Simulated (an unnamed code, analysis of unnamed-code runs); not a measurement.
# Monovacancy in Ni: vacancy formation, PBE, part 2 of 2

Aim: the vacancy formation of the monovacancy in Ni, to be set beside the measurement. Set-up: PBE, 64-site cell, measured lattice, 420 eV, k: 3x3x3 Gamma-centred. The model is a cell of 64 host atoms with 1 Ni taken out. The formation energy is the energy of the cell with the vacancy less that of the same number of atoms in the perfect cell.

unnamed code; PBE, 64-site cell, measured lattice, 420 eV, k: 3x3x3 Gamma-centred.

So far: Set-up; Relaxation, charge 0.

## (2) Relaxation, charge 0 (continued)

Level of this step: plane-wave PAW DFT, PBE; relaxation of all atoms of a defect supercell (unnamed code).

Step by step:

```tsv
step	energy less that of the first step (eV)	largest force component (eV/Å)
1	0.0000	0.1439
2	-0.0228	0.0992
3	-0.0410	0.0048
4	-0.0410	0.0048
```

The run keeps the 48 symmetry operations that it works with, so distortions that break them were not tested.

The atoms that moved most (Å):

```tsv
atom	dx	dy	dz	length
Ni27	0.000	0.019	0.019	0.027
Ni43	-0.019	-0.019	0.000	0.027
Ni57	0.019	0.000	-0.019	0.027
Ni45	0.000	0.019	-0.019	0.027
Ni42	0.019	0.019	0.000	0.027
Ni39	0.019	0.000	0.019	0.027
Ni40	0.000	-0.019	0.019	0.027
Ni28	-0.019	0.000	0.019	0.027
```

The atoms nearest to the centre after the run:

```tsv
atom	distance (Å)
Ni27	2.465
Ni43	2.465
Ni57	2.465
Ni45	2.465
Ni42	2.465
Ni39	2.465
Ni40	2.465
Ni28	2.465
Ni46	2.465
Ni54	2.465
Ni31	2.465
Ni58	2.465
```

Read from the output:

| Property | Result |
| --- | --- |
| free energy | -367900.8909 eV |
| smearing term TS | -0.01775 eV |
| total moment | 44.62 μB |
| integral of the absolute spin density | 50.89 μB |
| spin contamination | 0.5373 |

## (3) Defect-free supercell

The perfect cell is run with the same cutoff and k-points as the defect cell, so that sampling errors largely cancel in the difference.

This step: plane-wave PAW DFT, PBE; single point of the defect-free supercell.

System of this step: The cell holds 64 atoms: 64 Ni. Cell: a = 9.967 Å, b = 9.967 Å, c = 9.967 Å, α = 60.0°, β = 60.0°, γ = 60.0°.

The input, host/input.yaml:

```yaml
crystal:
  lattice:
    - [0.0, 7.04774, 7.04774]
    - [7.04774, 0.0, 7.04774]
    - [7.04774, 7.04774, 0.0]
  atoms:
    - { symbol: Ni, position: [0.0, 0.0, 0.0], spin: 0.7 }
    - { symbol: Ni, position: [0.0, 0.0, 0.25], spin: 0.7 }
    - { symbol: Ni, position: [0.0, 0.0, 0.5], spin: 0.7 }
    - { symbol: Ni, position: [0.0, 0.0, 0.75], spin: 0.7 }
    - { symbol: Ni, position: [0.0, 0.25, 0.0], spin: 0.7 }
    - { symbol: Ni, position: [0.0, 0.25, 0.25], spin: 0.7 }
    - { symbol: Ni, position: [0.0, 0.25, 0.5], spin: 0.7 }
    - { symbol: Ni, position: [0.0, 0.25, 0.75], spin: 0.7 }
[... 50 atom lines left out ...]
    - { symbol: Ni, position: [0.75, 0.5, 0.5], spin: 0.7 }
    - { symbol: Ni, position: [0.75, 0.5, 0.75], spin: 0.7 }
    - { symbol: Ni, position: [0.75, 0.75, 0.0], spin: 0.7 }
    - { symbol: Ni, position: [0.75, 0.75, 0.25], spin: 0.7 }
    - { symbol: Ni, position: [0.75, 0.75, 0.5], spin: 0.7 }
    - { symbol: Ni, position: [0.75, 0.75, 0.75], spin: 0.7 }
magnetization:
  spin_polarized: true
basis:
  ecutwfc: 420
  xc_grid: 2
hamiltonian:
  xc: pbe
kpoints:
  mp_grid: { grid: [3, 3, 3] }
scf:
  occupations: { method: methfessel_paxton, width: 0.1 }
  max_iter: 120
output:
  forces: true
```

Started as:

```bash
$ dft run input.yaml --threads 8 --pin off --max-ram 14131MiB --backend cpu --events-out ev --progress --plain --runs-dir out
```

Numbers of over 12 decimals in the logs are rounded to 6 here.

The log of the run:

```text
[...]
Crystal: 64 atoms, lattice volume = 700.132 Å³
Basis set: ecut = 420 eV, 13635 PW (Γ), exchange–correlation on 144×144×144 points (8 copies of the dense FFT grid, shifted against one another)
Bands: 719, of which v1, the nominal top of the filled ones, is band 576 counted from 1 (575 counted from 0)
Symmetry: 3072 space group operations
[...]
k-points: 4 of 27
[...]
Starting moments: Σ|m| = 44.8 μB on 64 of 64 sites
[...]
SCF iter  15: F=-373742.136892 eV  HF=-373742.136892 eV  |F-HF|=2.24e-8  |Δ(HF+E_count)|=   4.54e-9  S|Δr|=    0.00e0  Δρ=1.49e-6 (↑7.48e-7 ↓1.49e-6)  dr2=2.06e-8  dr2_m=1.11e-9  M=45.001 μB ∫|m|=51.263 μB  ethr=8.68e-12  ⟨swp⟩=3.0  Hψ=12774  notcnv=0
SCF 1 converged in 15 iterations: F = -373742.136892 eV  dr2 = 2.06e-8
[...]
this state was not tested for a lower state beside it, because cold or Methfessel-Paxton smearing, or corrected tetrahedra, fill the levels in a way that the test cannot read (fill_not_monotonic; see scf.lower_state_search)
SCF converged after 15 iterations
Magnetization: 45.0014 μB (598.5007 up, 553.4993 down)
Absolute magnetization: 51.3177 μB (∫|ρ↑−ρ↓|, with the PAW one-centre terms)
[...]
Per-site moments (μB) at R_I (Å): [(0.744961, 1.027848), (0.744961, 1.027848), (0.744961, 1.027848), [... 61 left out ...]
Free energy (F): -373742.136892 eV
[...]
Internal energy: -373742.150999 eV  (E = F + TS)
E sigma→0 (E₀):  -373742.140419 eV
Entropy (-TS):   0.014108 eV (0.220 meV/atom)
Fermi energy:    18.072578 eV
[...]
```

Elapsed: 3.2 min, on 8 threads of Arm Neoverse V1, shared host; peak memory 8.5 GiB; 24 min of CPU time.

In the SCF lines HF is the Harris–Foulkes energy and dr2 the Hartree energy of the density residual, in eV; the loop may stop once dr2 is under the threshold and the program's other checks hold. Hψ counts applications of the Hamiltonian.

Numbers from this step:

| Quantity | Value |
| --- | --- |
| free energy | -373742.1369 eV |
| smearing term TS | -0.01411 eV |
| total moment | 45.00 μB |
| integral of the absolute spin density | 51.32 μB |
| spin contamination | 0.5318 |

## (4) Outcome

This set-up is not sound: off the functional's own lattice the cell is under pressure, and the pressure times the atomic volume enters this difference of energies. For the record: Vacancy formation energy: computed 1.52 eV, measured 1.6 eV; 0.08 eV below the measurement.

[Logs are printed without paths, hosts, clocks, repeated set-up lines and the standing remarks that a program may print on its own settings, such as how far it seeks lower states.]

[Hosts, paths, dates, database ids (printed as entryN), source tags and the programs' standing remarks are cut or masked in the printed files.]

[For some hosts the program warned that the k-mesh of the response run may be too coarse for force constants and the static dielectric constant; such warnings are not shown here.]
